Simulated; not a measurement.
Planning a run of the program on BaTiO3 (Barioperovskite). The input:

```yaml
crystal:
  lattice:
    - [3.9855, 0.0, 0.0]
    - [0.0, 2.8369, 2.84515]
    - [0.0, -2.8369, 2.84515]
  atoms:
    - { symbol: Ba, position: [0.0, 0.0, 0.0] }
    - { symbol: Ti, position: [0.5, 0.5124, 0.5124] }
    - { symbol: O, position: [0.0, 0.4874, 0.4874] }
    - { symbol: O, position: [0.5, 0.50524, 0.99184] }
    - { symbol: O, position: [0.5, 0.99184, 0.50524] }
kpoints:
  mp_grid: { grid: [4, 4, 4] }
hamiltonian:
  xc: lda
  pseudopotentials: { kind: all_electron }
scf:
  occupations: { method: fixed }
gw:
  n_empty_bands: 268
  ecut_chi: 150.0
  qp_bands: [v6, c3]
  qp_kpoints: [[0, 0, 0]]
  screening: { model: contour_deformation }
```

```sh
dft run input.yaml --threads 4 --pin off --max-ram 138240MiB --backend cuda --events-out ev --progress --plain --runs-dir out --devices 1 --max-vram 26GiB
```

Question: How long will it take on 1 × NVIDIA H100 80GB HBM3 (shared by 3 runs) with 4 threads of AMD EPYC 7R13 (Zen 3), shared host, and how much memory?

It took 72 s; on shared hardware allow 36 s to 2.4 min. Peak host memory was 5.0 GiB. The sizes that set the cost: 23655 plane waves a state, 21 irreducible k points, 319 bands summed, 255 plane waves in the screening and 13 SCF cycles.

The screening grows as filled bands × empty bands × pairs of k points, times the square of the screening basis for the matrix.

[Paths, hosts, dates, memory and timing lines, banners, echoed tables and standing remarks are left out of the program output.]

[Logs are printed without paths, hosts, clocks, repeated set-up lines and the standing remarks that a program may print on its own settings, such as how far it seeks lower states.]

[Runs of the session that timed out or met a known fault of the program may be left out.]

[Cells called generated may have been cut or substituted from an entry of the Crystallography Open Database or the Materials Project.]

[Hosts, paths, dates, database ids (printed as entryN), source tags and the programs' standing remarks are cut or masked in the printed files.]
